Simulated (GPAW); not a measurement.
Consider TiAg (P4/mmm).

```xyz
2
Lattice="2.9020 0.0000 0.0000 0.0000 2.9020 0.0000 0.0000 0.0000 4.0770" Properties=species:S:1:pos:R:3 pbc="T T T"
Ag    0.0000    0.0000    0.0000
Ti    1.4510    1.4510    2.0385
```

Absorber: atom 1, with 8 Ti at 2.89 Å and 4 Ag at 2.90 Å (cuboctahedral, site symmetry 4/mmm). Method: GPAW, PBE, excited-electron core hole (neutral cell), 16-atom cell with 7.1 Å between holes, 5×5×5 k points, dipole transitions, Gaussian full width 2.4 eV up to 4 eV, rising linearly to 3.5 eV at 25 eV.

Q: Where do the maxima of the Ag L₃ edge fall?

Main maxima up to 30 eV above the zero (height): 1.6 eV (1.00), 9.8 eV (1.33), 17.2 eV (1.18) and 23.4 eV (1.48). At an L edge the dipole rule selects empty d and s states; the absorber's d shell is nominally full, so the onset shows only d character mixed into the empty bands. 

The Ag L₃ spectrum (energy from the lowest empty level; intensity scaled to a mean of 1 over the first 20 eV; polarised curves are means over the symmetry-equivalent atoms):

```
E (eV)  isotropic  ε ⊥ c  ε ∥ c
  -2.0       0.03   0.03   0.03
  -1.5       0.08   0.08   0.09
  -1.0       0.19   0.18   0.21
  -0.5       0.35   0.33   0.38
   0.0       0.55   0.53   0.60
   0.5       0.76   0.72   0.82
   1.0       0.92   0.88   1.00
   1.5       0.99   0.95   1.08
   2.0       0.96   0.92   1.04
   2.5       0.84   0.81   0.91
   3.0       0.70   0.68   0.74
   3.5       0.58   0.58   0.60
   4.0       0.53   0.53   0.52
   4.5       0.53   0.54   0.50
   5.0       0.57   0.59   0.53
   5.5       0.64   0.66   0.60
   6.0       0.73   0.74   0.70
   6.5       0.82   0.82   0.82
   7.0       0.92   0.90   0.94
   7.5       1.02   1.01   1.06
   8.0       1.13   1.11   1.16
   8.5       1.22   1.21   1.25
   9.0       1.29   1.28   1.31
   9.5       1.32   1.32   1.33
  10.0       1.32   1.32   1.33
  10.5       1.30   1.30   1.30
  11.0       1.27   1.27   1.27
  11.5       1.24   1.24   1.23
  12.0       1.21   1.21   1.20
  12.5       1.17   1.17   1.17
  13.0       1.13   1.13   1.13
  13.5       1.10   1.10   1.10
  14.0       1.07   1.07   1.06
  14.5       1.04   1.05   1.03
  15.0       1.03   1.04   1.02
  15.5       1.05   1.06   1.02
  16.0       1.09   1.10   1.06
  16.5       1.14   1.15   1.11
  17.0       1.17   1.19   1.15
  17.5       1.18   1.19   1.16
  18.0       1.14   1.15   1.13
  18.5       1.07   1.08   1.06
  19.0       1.00   1.00   0.98
  19.5       0.94   0.94   0.92
  20.0       0.92   0.92   0.91
  20.5       0.96   0.96   0.95
  21.0       1.05   1.05   1.04
  21.5       1.17   1.18   1.17
  22.0       1.30   1.30   1.30
  22.5       1.40   1.40   1.41
  23.0       1.46   1.46   1.47
  23.5       1.48   1.47   1.49
  24.0       1.46   1.45   1.47
  24.5       1.41   1.40   1.42
  25.0       1.34   1.33   1.36
  25.5       1.27   1.26   1.28
  26.0       1.19   1.18   1.20
  26.5       1.12   1.11   1.13
  27.0       1.06   1.05   1.07
  27.5       1.01   1.00   1.02
  28.0       0.98   0.98   0.98
  28.5       0.97   0.97   0.97
  29.0       0.97   0.97   0.97
  29.5       0.99   0.99   0.98
  30.0       1.01   1.02   1.00
  30.5       1.03   1.04   1.01
  31.0       1.04   1.05   1.01
  31.5       1.04   1.05   1.01
  32.0       1.03   1.05   1.01
```

Only the L₃ part is meant: spin–orbit coupling of the core level isn't computed and the L₂ copy isn't added. The script folds with a Gaussian, whereas the core hole's own line is a Lorentzian, so the onset is too steep and the first peak too high. Lifetime broadening is put in by hand, and intensities beyond about 20 eV depend on it and on the partial waves. The structure is a published determination, not relaxed.

Run times and hardware (GPAW, PBE, TiAg, cutoff 430 eV), all on 4 MPI ranks of Arm Neoverse N1, shared host:

| run | atoms | k-mesh | spectrum's k-mesh | empty bands | core hole | wall time |
| --- | --- | --- | --- | --- | --- | --- |
| SCF | 2 | 9×9×6 | – | – | – | 14 s |
| core-level spectrum | 16 | 4×4×4 | 5×5×5 | 206 | XCH | 17 min |

[Banner, clock and machine lines of the logs are left out without a mark of their own.]

[Logs are printed without paths, hosts, clocks, repeated set-up lines and the standing remarks that a program may print on its own settings, such as how far it seeks lower states.]

[Hosts, paths, dates, database ids (printed as entryN), source tags and the programs' standing remarks are cut or masked in the printed files.]

[Lists of maxima count a maximum above −3 eV only where it reaches 4 % of the highest in the window and stands out from its surroundings by 2 % of it (1.5 % where it reaches 55 %); shoulders and weaker maxima are passed over, and of the rest the first, up to two pre-edge ones and the few strongest are named.]
